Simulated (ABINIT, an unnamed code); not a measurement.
**BiOCl (P4/nmm): G0W0 with ABINIT, start to end**

How does a plane-wave GW calculation on BiOCl (P4/nmm) run from the first input to the gap?

Program: ABINIT 10.8.3. Level of theory: PBEsol and many-body steps on it, plane waves. Results are calculated unless marked as measured.

**Experimental background.**

- Gap 3.44 eV: optical gap from Tauc plot; UV-vis diffuse reflectance; powder (hydrothermal powder) (“Synergistic Piezo-Photocatalysis of BiOCl/NaNbO3 Heterojunction Piezoelectric Composite for High-Efficient Organic Pollutant Degradation”, 2022, pmc:8839476).

- Gap 3.36 eV: optical gap from Kubelka-Munk/Tauc analysis; UV-vis diffuse reflectance; powder (solvothermal hierarchical microspheres made without additive) (“Hydrothermal Crystallization of Bismuth Oxychlorides (BiOCl) Using Different Shape Control Reagents”, 2021, pmc:8123882).

Most raw output is cut from this account.

### 1. Starting point

The structure is tetragonal, space group P4/nmm (No. 129). Conventional cell: a = 3.886 Å, b = 3.886 Å, c = 7.349 Å, α = 90.00°, β = 90.00°, γ = 90.00°. Nearest to Bi lie 4 O at 2.31 Å and 4 Cl at 3.06 Å. Nearest to Cl lie 4 Bi at 3.06 Å. Nearest to O lie 4 Bi at 2.31 Å. Farther neighbours and most contacts between anions are not listed.

The cell and positions come from the Crystallography Open Database and are kept as given unless a step says otherwise. Spin-orbit coupling is left out unless a step names it.

### 2. Ground state

This step: ABINIT 10.8.3; DFT, PBEsol, plane waves, norm-conserving pseudopotentials.

The ground-state density comes first.

Contents of run.abi:

```
acell 3*1.0 Angstrom
rprim 
  3.885510000000 0.000000000000 0.000000000000
  0.000000000000 3.885510000000 0.000000000000
  0.000000000000 0.000000000000 7.348900000000
ntypat 3
znucl 83 17 8
natom 6
typat 1 1 2 2 3 3
xred 
  0.500000000000 0.000000000000 0.329040000000
  0.000000000000 0.500000000000 0.670960000000
  0.000000000000 0.500000000000 0.147200000000
  0.500000000000 0.000000000000 0.852800000000
  0.000000000000 0.000000000000 0.500000000000
  0.500000000000 0.500000000000 0.500000000000
pp_dirpath "pseudos"
pseudos "Bi.upf, Cl.upf, O.upf"
ecut 42
ngkpt 4 4 2
nshiftk 1
shiftk 0 0 0
kptopt 1
chksymbreak 0
nband 43
occopt 1
tolvrs 1e-08
nstep 60
prtwf 0
optforces 0
optstress 0
indata_prefix "in"
outdata_prefix "out"
tmpdata_prefix "tmp"
```

Command:

```
$ OMP_NUM_THREADS=1 mpirun -n 4 abinit run.abi > log
```

Elapsed: 48 s, on 4 MPI ranks of AMD EPYC 9R45, shared host; peak memory 0.56 GiB; 3.2 min of CPU time.

Numbers from this step:

| Item | Value |
| --- | --- |
| total energy | -14420.3239 eV |
| gap | 2.623 eV |
| k of the valence top | 0.5, 0, 0.5 |
| k of the conduction bottom | 0, 0, 0.5 |
| least direct gap | 2.927 eV |

The gap is indirect, with the least direct gap 0.30 eV higher.

### 3. Bands along the symmetry lines

The cheap functional maps the bands first; the places of the edges decide which points the dearer methods must see.

Contents of run.abi:

```
acell 3*1.0 Angstrom
rprim 
  3.885510000000 0.000000000000 0.000000000000
  0.000000000000 3.885510000000 0.000000000000
  0.000000000000 0.000000000000 7.348900000000
ntypat 3
znucl 83 17 8
natom 6
typat 1 1 2 2 3 3
xred 
  0.500000000000 0.000000000000 0.329040000000
  0.000000000000 0.500000000000 0.670960000000
  0.000000000000 0.500000000000 0.147200000000
  0.500000000000 0.000000000000 0.852800000000
  0.000000000000 0.000000000000 0.500000000000
  0.500000000000 0.500000000000 0.500000000000
pp_dirpath "pseudos"
pseudos "Bi.upf, Cl.upf, O.upf"
ecut 42
iscf -2
irdden 1
kptopt 0
nkpt 39
kpt 
  0.00000000 0.00000000 0.00000000
  0.00000000 0.12500000 0.00000000
  0.00000000 0.25000000 0.00000000
  0.00000000 0.37500000 0.00000000
  0.00000000 0.50000000 0.00000000
  0.12500000 0.50000000 0.00000000
  0.25000000 0.50000000 0.00000000
  0.37500000 0.50000000 0.00000000
  0.50000000 0.50000000 0.00000000
  0.37500000 0.37500000 0.00000000
  0.25000000 0.25000000 0.00000000
  0.12500000 0.12500000 0.00000000
  0.00000000 0.00000000 0.00000000
  0.00000000 0.00000000 0.12500000
  0.00000000 0.00000000 0.25000000
  0.00000000 0.00000000 0.37500000
  0.00000000 0.00000000 0.50000000
  0.00000000 0.12500000 0.50000000
  0.00000000 0.25000000 0.50000000
  0.00000000 0.37500000 0.50000000
  0.00000000 0.50000000 0.50000000
  0.12500000 0.50000000 0.50000000
  0.25000000 0.50000000 0.50000000
  0.37500000 0.50000000 0.50000000
  0.50000000 0.50000000 0.50000000
  0.37500000 0.37500000 0.50000000
  0.25000000 0.25000000 0.50000000
  0.12500000 0.12500000 0.50000000
  0.00000000 0.00000000 0.50000000
  0.00000000 0.50000000 0.00000000
  0.00000000 0.50000000 0.12500000
  0.00000000 0.50000000 0.25000000
  0.00000000 0.50000000 0.37500000
  0.00000000 0.50000000 0.50000000
  0.50000000 0.50000000 0.00000000
  0.50000000 0.50000000 0.12500000
  0.50000000 0.50000000 0.25000000
  0.50000000 0.50000000 0.37500000
  0.50000000 0.50000000 0.50000000
istwfk *1
nband 43
nbdbuf 2
tolwfr 1e-08
nstep 40
prtwf 0
prtvol 0
indata_prefix "in"
outdata_prefix "out"
tmpdata_prefix "tmp"
```

The job ended after 59 s (4 MPI ranks; peak memory 0.62 GiB; 3.9 min of CPU time).

Numbers from this step:

```yaml
gap: 2.548 eV
k_of_the_valence_top: 0, 0.375, 0.5
k_of_the_conduction_bottom: 0, 0, 0.5
least_direct_gap: 2.927 eV
```

The gap is 2.548 eV, −0.075 eV from the run before at this level.

The electronic bands at the labelled points (eV, zero at the top of the highest filled band):

```
    point  band 33  band 34  band 35  band 36  band 37  band 38  band 39  band 40
        Γ    -1.06    -1.06    -0.98    -0.77     3.05     3.75     5.30     5.30
  halfway    -1.04    -0.53    -0.38    -0.29     4.29     4.66     4.80     5.00
        X    -0.91    -0.91    -0.08    -0.08     4.55     4.55     5.19     5.19
  halfway    -1.05    -1.05    -0.70    -0.70     4.54     4.54     5.41     5.41
        M    -0.71    -0.71    -0.66    -0.66     4.06     4.06     5.81     5.81
  halfway    -0.84    -0.64    -0.52    -0.38     3.92     5.02     5.17     5.50
        Γ    -1.06    -1.06    -0.98    -0.77     3.05     3.75     5.30     5.30
  halfway    -0.91    -0.91    -0.73    -0.53     2.79     3.36     5.31     5.31
        Z    -0.78    -0.78    -0.38    -0.38     2.55     2.93     5.32     5.32
  halfway    -0.85    -0.80    -0.58    -0.16     4.02     4.30     5.15     5.25
        R    -0.71    -0.71    -0.07    -0.07     4.35     4.35     5.28     5.28
  halfway    -0.94    -0.94    -0.65    -0.65     4.06     4.06     5.77     5.77
        A    -1.41    -1.41    -0.66    -0.66     4.47     4.47     6.04     6.04
  halfway    -0.93    -0.79    -0.60    -0.34     3.44     4.80     5.30     5.53
        Z    -0.78    -0.78    -0.38    -0.38     2.55     2.93     5.32     5.32
jump to X    -0.91    -0.91    -0.08    -0.08     4.55     4.55     5.19     5.19
  halfway    -0.80    -0.80    -0.08    -0.08     4.45     4.45     5.24     5.24
        R    -0.71    -0.71    -0.07    -0.07     4.35     4.35     5.28     5.28
jump to M    -0.71    -0.71    -0.66    -0.66     4.06     4.06     5.81     5.81
  halfway    -1.03    -1.03    -0.66    -0.66     4.26     4.26     5.93     5.93
        A    -1.41    -1.41    -0.66    -0.66     4.47     4.47     6.04     6.04
```

### 4. Empty states on the mesh, 4×4×2 mesh, 360 bands

The sums over transitions need many empty states on a uniform mesh; this step solves for them.

Contents of run.abi:

```
acell 3*1.0 Angstrom
rprim 
  3.885510000000 0.000000000000 0.000000000000
  0.000000000000 3.885510000000 0.000000000000
  0.000000000000 0.000000000000 7.348900000000
ntypat 3
znucl 83 17 8
natom 6
typat 1 1 2 2 3 3
xred 
  0.500000000000 0.000000000000 0.329040000000
  0.000000000000 0.500000000000 0.670960000000
  0.000000000000 0.500000000000 0.147200000000
  0.500000000000 0.000000000000 0.852800000000
  0.000000000000 0.000000000000 0.500000000000
  0.500000000000 0.500000000000 0.500000000000
pp_dirpath "pseudos"
pseudos "Bi.upf, Cl.upf, O.upf"
ecut 42
ngkpt 4 4 2
nshiftk 1
shiftk 0 0 0
kptopt 1
chksymbreak 0
iscf -2
irdden 1
istwfk *1
nband 360
nbdbuf 32
tolwfr 1e-09
nstep 60
prtvol 0
indata_prefix "in"
outdata_prefix "out"
tmpdata_prefix "tmp"
```

Run time: 9.2 min. Hardware: 4 MPI ranks; peak memory 1.1 GiB; 37 min of CPU time.

This step gave:

| Item | Value |
| --- | --- |
| gap | 2.623 eV |
| k of the valence top | 0.5, 0, 0.5 |
| k of the conduction bottom | 0, 0, 0.5 |
| least direct gap | 2.927 eV |
| k points computed | 12 |
| lowest point of the top converged band, above the valence top | 99.5387 eV |

On this mesh the gap is 2.623 eV.

### 5. Screening, 4×4×2 mesh, 328 bands, screening to 217.7 eV

The RPA dielectric matrix is built and inverted for each q.

This step: RPA screening on PBEsol, plane waves, norm-conserving pseudopotentials.

Changes to run.abi since step 4:

```diff
@@ -24,10 +24,11 @@
 chksymbreak 0
-iscf -2
-irdden 1
 istwfk *1
-nband 360
-nbdbuf 32
-tolwfr 1e-09
-nstep 60
-prtvol 0
+occopt 1
+irdwfk 1
+optdriver 3
+nband 328
+ecuteps 8
+inclvkb 2
+awtr 1
+symchi 1
 indata_prefix "in"
```

Run time: 29 min. Hardware: 4 MPI ranks; peak memory 6.3 GiB.

Numbers from this step:

| Quantity | Value |
| --- | --- |
| ε∞ with local fields, on this mesh, along the program's q direction | 6.012 |
| the same without local fields | 6.915 |
| plasma frequency | 29.91 eV |
| plane waves in the screening matrix | 813 |

Local fields lower ε∞ by 13 %. On a Γ-centred mesh this coarse the value itself is usually too large, while a short band sum pulls it down.

### 6. Self-energy, 4×4×2 mesh, 328 bands, screening to 217.7 eV

The self-energy is evaluated for the states that the input lists, and the levels follow from it, in one-shot runs by the linearised quasiparticle equation.

This step: G0W0 on PBEsol, plane waves, norm-conserving pseudopotentials.

Changes to run.abi since step 5:

```diff
@@ -27,8 +27,19 @@
 irdwfk 1
-optdriver 3
+optdriver 4
 nband 328
+gwcalctyp 0
+ecutsigx 42
+symsigma 1
+nkptgw 3
+kptgw 
+  0.5000000000 0.0000000000 0.5000000000
+  0.0000000000 0.0000000000 0.5000000000
+  0.0000000000 0.0000000000 0.0000000000
+bdgw 
+  35 38
+  35 38
+  35 38
 ecuteps 8
-inclvkb 2
-awtr 1
-symchi 1
+irdscr 1
+ppmodel 1
 indata_prefix "in"
```

The job ended after 5.5 min (4 MPI ranks; peak memory 6.7 GiB; 22 min of CPU time).

Numbers from this step:

```yaml
g0w0_gap_on_the_points_computed: 3.812 eV
starting_gap_on_the_mesh: 2.623 eV
k_of_the_valence_top: 0, 0, 0.5
k_of_the_conduction_bottom: 0, 0, 0.5
z_at_the_valence_top: 0.773
z_at_the_conduction_bottom: 0.831
least_direct_g0w0_gap_on_the_computed_points: 3.812 eV
```

The gap on the mesh goes from 2.62 eV to 3.81 eV, a correction of +1.19 eV.

Limits: finite bands, cutoff and mesh; no spin-orbit coupling; coarse k mesh. v1 is the top filled band, c1 the lowest empty one. Levels before and after the correction, in eV, zero at the valence-band top of each column:

```
           conduction bottom  valence top
Kohn-Sham               2.62         0.00
     G0W0               3.81         0.00
```

```
                  level  energy (eV)
Kohn-Sham  (0 0 0.5) v2       -0.308
Kohn-Sham  (0 0 0.5) v1       -0.305
Kohn-Sham  (0 0 0.5) c1        2.623
Kohn-Sham  (0 0 0.5) c2        3.006
     G0W0  (0 0 0.5) v2        0.000
     G0W0  (0 0 0.5) v1       -0.768
     G0W0  (0 0 0.5) c1        3.812
     G0W0  (0 0 0.5) c2        4.262
```

### 7. Where the time went

Times are wall times on 4 MPI ranks of AMD EPYC 9R45, shared host, good to a factor of about two.

```
                          step     time  share  memory (GiB)
                  ground state     48 s    2 %          0.56
bands along the symmetry lines     59 s    2 %          0.62
      empty states on the mesh  9.2 min   20 %           1.1
                     screening   29 min   63 %           6.3
                   self-energy  5.5 min   12 %           6.7
```

### 8. Results

| Item | Value |
| --- | --- |
| PBEsol gap | 2.55 eV, indirect |
| G0W0 gap on the mesh | 3.81 eV |
| G0W0 gap over the zone (rigid shift) | 3.74 eV |
| GW settings | 4×4×2 mesh, 328 bands, screening to 217.7 eV, Godby-Needs plasmon pole |
| known limits | not at the basis limit; no spin-orbit coupling; coarse k mesh |

In words: G0W0 moves the gap on the mesh from 2.62 eV to 3.81 eV (+1.19 eV), with Z of 0.77 and 0.83 at the edges. The mesh misses the band edges by 0.07 eV in all; a rigid shift gives 3.74 eV for the zone. Local fields lower the RPA ε∞ on this mesh from 6.91 to 6.01; a Γ-centred mesh this coarse tends to raise both, most where the direct gap is narrow, while a short band sum lowers them. Only 3 of the mesh's irreducible points were corrected, so a valley elsewhere could overtake. The dearest step here is «screening». Against experiment, by G0W0@PBEsol: the gap of 3.74 eV lies +0.30 eV from the measured 3.44 eV (optical, 2022); the gap of 3.74 eV lies +0.38 eV from the measured 3.36 eV (optical, 2021). An exciton line or allowed optical edge lies below the quasiparticle gap by the binding energy; a forbidden edge can push the onset above it. The calculation has static nuclei and no excitons; a measured gap holds zero-point and thermal motion, which mostly lowers it. With atoms this heavy the missing spin-orbit coupling can matter too. Bands and cutoff are finite, so the gap is not at the basis limit. The miss can reach some tenths of an eV and take either sign; the mesh is an error of its own. In the G0W0 run levels were corrected at 3 k points alone, so a gap called «on the mesh» is the least over those, and an edge elsewhere would be missed. A denser mesh or path gives a starting gap of 2.55 eV: the GW mesh misses a band edge, so its gaps are not the fundamental one. The 4×4×2 mesh is coarse for this cell, which bears on the long-range parts of exchange and screening. Where an edge is built on 6p states of lead, bismuth or thallium, scalar-relativistic gaps usually stand too wide, by a few tenths to over one eV.

[Paths, hosts, dates, memory and timing lines, banners, echoed tables and standing remarks are left out of the program output.]

[Logs are printed without paths, hosts, clocks, repeated set-up lines and the standing remarks that a program may print on its own settings, such as how far it seeks lower states.]

[Runs of the session that timed out or met a known fault of the program may be left out.]

[Hosts, paths, dates, database ids (printed as entryN), source tags and the programs' standing remarks are cut or masked in the printed files.]

[G0W0 gaps are taken among the corrected bands and points alone; a level outside them can change the order at an edge.]

[Where the unnamed code stands beside ABINIT at settings called matched, ABINIT's density can come from a denser mesh and the files from another edition; pairs whose starting gaps differed by over 0.03 eV were left out, so agreement reads better than it is.]
